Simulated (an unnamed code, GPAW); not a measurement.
# Reading EPR parameters

A 3d ion replaces V in Ba3V2O8, and the cell's charge is +0. A calculation (PBE+U, spin-orbit coupling in second variation, the unnamed code) gives:

| Quantity | Value |
| --- | --- |
| S | 1 |
| g | 1.9795, 1.9799, 1.9815 |
| D | +0.477 cm⁻¹ (+14.3 GHz) |
| E | +392 MHz |
| moment in its sphere | 1.59 μB |

Q: Name the magnetic ion and its oxidation state.

The centre is Mn⁵⁺ on a V site. The spin sits on Mn, with 4 O at 1.69 to 1.71 Å round it. The site and the cell's charge make the ion 5+. The high-spin ion of that charge with S = 1 in this row is Mn⁵⁺ d². Low-spin ions are left aside. The shift is negative: in a shell less than half full the orbital moment opposes the spin.

Run time: 3 min on 8 threads of Arm Neoverse V2, shared host (unnamed code, SCF, magnetic anisotropy and fields at the nuclei, PBE+U, spin-polarised, Ba6MnV3O16, 26 atoms, k-mesh 3×3×2, cutoff 420 eV).

[Hosts, paths, dates, database ids (printed as entryN), source tags and the programs' standing remarks are cut or masked in the printed files.]
